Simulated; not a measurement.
# The substitutional impurity As_F in LiF (Fm-3m) at charge −2, part 2 of 2

Wanted: the geometry of As_F at charge −2 in LiF (Fm-3m), and the states that it brings. We take a cell of 54 host atoms with 1 F taken out and 1 As put in.

Plane-wave PAW DFT, PBEsol; relaxation and single points of a defect supercell at fixed charge in a uniform background.

So far: Starting point; Relaxation, PBEsol.

**3. Single point**

Level of this step: plane-wave PAW DFT, PBEsol; single point of a charged defect supercell on the structure relaxed with PBEsol; PAW set soft_1.

Defect states can disperse in a cell of this size, so the energy is taken again at a 2×2×2 shifted mesh, on the relaxed structure. This run also reports how far each state near the gap is spread.

The sampling is now a 2×2×2 shifted mesh.

qm2.point/input.yaml reads:

```yaml
crystal:
  checkpoint: "../qm2.relax.run"
  host: checkpoint
total_charge: -2
basis:
  ecutwfc: 420
  xc_grid: 2
hamiltonian:
  xc: pbesol
  pseudopotentials: { kind: paw, paw: { folder: soft_1 }, xc_functional: pbe }
kpoints:
  mp_grid: { grid: [2, 2, 2], shift: [0.5, 0.5, 0.5] }
scf:
  occupations: { method: fermi_dirac, width: 0.01 }
  max_iter: 60
output:
  forces: true
  eigenvalues: true
  charged_corrections:
    epsilon: 2.09
    static_epsilon: 9.46
    defect_position: [0.5, 0.5, 0.5]
  eigenstates: { localisation: true }
  populations: true
checkpoint:
  read: "../qm2.relax.run"
  write: "../qm2.point.run"
  compress: false
  write_wavefunctions: false
  write_every: 100000
```

Run with:

```console
$ dft run input.yaml --threads 4 --pin off --max-ram 7536MiB --backend cpu --events-out ev --progress --plain --runs-dir out
```

Numbers of over 12 decimals in the logs are rounded to 6 here.

The program printed:

```text
[...]
crystal.checkpoint: the structure is that of <dir>, a `relax` run, at its step 14: its result, under pbesol at a charge of -2 e; 54 atoms read, 0 with a starting moment; crystal.structure_sha256 for this input is
[...]
Crystal: 54 atoms, lattice volume = 434.138 Å³
Basis set: ecut = 420 eV, 8441 PW (Γ), exchange–correlation on 120×120×120 points (8 copies of the dense FFT grid, shifted against one another)
Bands: 194, of which v1, the nominal top of the filled ones, is band 140 counted from 1 (139 counted from 0)
Symmetry: 1 space group operations
[...]
k-points: 4 of 8 (time reversal used)
[...]
SCF iter   6: F=-31167.278272 eV  HF=-31167.278272 eV  |F-HF|=3.04e-8  |Δ(HF+E_count)|=   1.39e-7  Δρ=5.19e-6  dr2=7.48e-8  ethr=3.57e-11  ⟨swp⟩=9.2  Hψ=4262  notcnv=0
SCF 1 converged in 6 iterations: F = -31167.278272 eV  dr2 = 7.48e-8
[...]
SCF converged after 6 iterations
Free energy (F): -31167.278272 eV
[...]
Internal energy: -31167.278272 eV  (E = F + TS)
E sigma→0 (E₀):  -31167.278272 eV
Fermi energy:    8.875435 eV
[...]
--- Forces (eV/Å), atoms counted from 1 ---
  atom   1  Li    -0.00043260     0.00386093     0.00193590
  atom   2  F     -0.00295759    -0.00732570    -0.00472207
  [... 14 atoms left out ...]
  atom  17  Li     0.00644278    -0.01759201    -0.01229601
  [... 9 atoms left out ...]
  atom  27  Li    -0.01234219    -0.01109306    -0.00996249
  atom  28  As     0.05647001     0.09255361     0.08868784
  atom  29  Li    -0.00413705    -0.01226372    -0.02110839
  [... 3 atoms left out ...]
  atom  33  Li    -0.00645807    -0.02513496    -0.00764867
  [... 1 atom left out ...]
  atom  35  Li    -0.00761130     0.00088501     0.00400484
  [... 9 atoms left out ...]
  atom  45  Li    -0.02782207    -0.00703334    -0.00623957
  atom  46  F      0.00338096     0.00435235     0.00565485
  atom  47  Li     0.00200936    -0.01391089     0.00268658
  [... 3 atoms left out ...]
  atom  51  Li     0.00207151     0.00258185    -0.00939486
  [... 3 atoms left out ...]
  max |Σ_I F_I| component: 4.35e-5 eV/Å
--- Charged-cell corrections in eV (Makov–Payne, q = -2.000 e, ε = 2.090 of the electrons, 9.460 with the ions) ---
[...]
E_corr1          = +5.256127  (monopole, q²α_M/2εL)
  F Makov-Payne    = n/a  (the rows are of the electrons' constant alone; dft place-levels tells what screens the charge)
[...]
--- Band table (eV) ---
[...]
[... further k-points left out ...]
--- Löwdin populations: 54 sites ---
  site symbol       q [e]
     0     Li      2.2247
     1      F      7.7242
  [... 14 atoms left out ...]
    16     Li      2.2472
  [... 9 atoms left out ...]
    26     Li      2.2444
    27     As     16.8753
    28     Li      2.2780
  [... 3 atoms left out ...]
    32     Li      2.2777
  [... 1 atom left out ...]
    34     Li      2.2679
  [... 9 atoms left out ...]
    44     Li      2.2757
    45      F      7.7293
    46     Li      2.2667
  [... 3 atoms left out ...]
    50     Li      2.2665
  [... 3 atoms left out ...]
  spilling = 0.006303 (of n_electrons = 280.000000)
```

It took 21 s on 4 threads of Arm Neoverse V2, shared host; peak memory 1.8 GiB.

Under PBEsol at a 2×2×2 shifted mesh the largest force component on this structure is 0.09 eV/Å.

From eigenstates.tsv, first k-point; energies on the run's zero. The participation number counts the atoms that a state is spread over, of 54; bands count from 0.

| spin | band | energy (eV) | occupation | participation | largest share on | share |
| --- | --- | --- | --- | --- | --- | --- |
| both | 134 | 1.410 | 2.00 | 11.6 | F10 | 0.18 |
| both | 135 | 1.461 | 2.00 | 5.9 | F10 | 0.37 |
| both | 136 | 1.508 | 2.00 | 4.4 | F10 | 0.41 |
| both | 137 | 6.942 | 2.00 | 4.5 | As28 | 0.44 |
| both | 138 | 7.102 | 2.00 | 4.2 | As28 | 0.45 |
| both | 139 | 7.149 | 2.00 | 4.2 | As28 | 0.45 |
| both | 140 | 10.601 | 0.00 | 48.8 | F38 | 0.03 |
| both | 141 | 11.662 | 0.00 | 46.7 | F20 | 0.05 |
| both | 142 | 11.897 | 0.00 | 44.0 | F38 | 0.04 |
| both | 143 | 11.984 | 0.00 | 37.8 | Li29 | 0.06 |
| both | 144 | 12.000 | 0.00 | 47.7 | Li45 | 0.04 |

Under PBEsol at the first k-point of a 2×2×2 shifted mesh, the highest filled state is spread over 4 of 54 atoms, and the lowest empty one, 3.45 eV above it, is spread over 49 of 54 atoms.

Löwdin populations of the atoms near the centre, and their excess over far atoms of the same element, which can also hold differences between inequivalent host sites (the log counts sites from 0):

| atom | distance from the centre (Å) | electrons | excess |
| --- | --- | --- | --- |
| As28 | 0.37 | 16.875 | - |
| Li51 | 2.01 | 2.266 | 0.041 |
| Li47 | 2.02 | 2.267 | 0.041 |
| Li35 | 2.15 | 2.268 | 0.043 |
| Li45 | 2.19 | 2.276 | 0.050 |
| Li33 | 2.38 | 2.278 | 0.052 |
| Li29 | 2.38 | 2.278 | 0.053 |
| Li17 | 2.70 | 2.247 | 0.022 |

From the caveats of place-levels on the PBEsol run of this state at a 2×2×2 shifted mesh, each cut to its opening words:

- charge −2: it parts from the run that its charge is read beside by 2 carriers, of which the mean alone is read, by its potential at epsilon 2.09, taken for that of held [...]
- charge −2: its alignment with the host at atomic sites is doubtful: the cell is too small to show whether the defect's potential has decayed: take a larger one
- charge −2: the far atoms show a dipole or second moment of the defect's charge, for which the correction takes or leaves out 0.616 eV: further moments aren't read, and [...]

**4. What came out**

* charge: −2
* total moment: none, the run has no spin polarisation
* energy gained in the first finished relaxation of this state as set up: 4.00 eV, from the randomly displaced start
* largest displacement from the ideal sites: 0.78 Å
* neighbours of As28: Li 2.18, Li 2.18, Li 2.23, Li 2.25, Li 2.29, Li 2.29 Å
* correction by place-levels, image charge and alignment (PBEsol): 0.22 eV
* move of As28 off its site: 0.37 Å
* highest filled state at the first k-point: spread over 4 of 54 atoms
* lowest empty state at the first k-point: 3.45 eV above it, spread over 49 of 54 atoms

At charge −2 the cell relaxes by 4.00 eV from its start (a figure that depends in part on that start) in its first finished relaxation; after the last one (PBEsol) atoms stand up to 0.78 Å from the ideal sites; at the first k-point the highest filled state is spread over 4 of 54 atoms and the lowest empty one lies 3.45 eV above it. place-levels (PBEsol) holds charge −2 at 0 μB, and puts (−1/−2) at 6.54 eV above the valence top, with a gap of 9.06 eV. The energy fell by 3.997 eV from the randomly displaced start; against the sites as typed, Li17 ends farthest off, by 0.78 Å, once the mean shift is taken out. Against a neutral run at the same places, place-levels reads the difference in charge as narrow (0.94 Å where it is widest against the cell, wide from 1.20 Å); the carrier so read can be that of either run. What this leaves open: the images are only 8.5 Å apart; PBEsol makes the gap too small and tends to spread out bound carriers.

[Logs are printed without paths, hosts, clocks, repeated set-up lines and the standing remarks that a program may print on its own settings, such as how far it seeks lower states.]

[Hosts, paths, dates, database ids (printed as entryN), source tags and the programs' standing remarks are cut or masked in the printed files.]

[A defect's name tells the site on which it was built; relaxed atoms can leave that site.]

[For some hosts the program warned that the k-mesh of the response run may be too coarse for force constants and the static dielectric constant; such warnings are not shown here.]
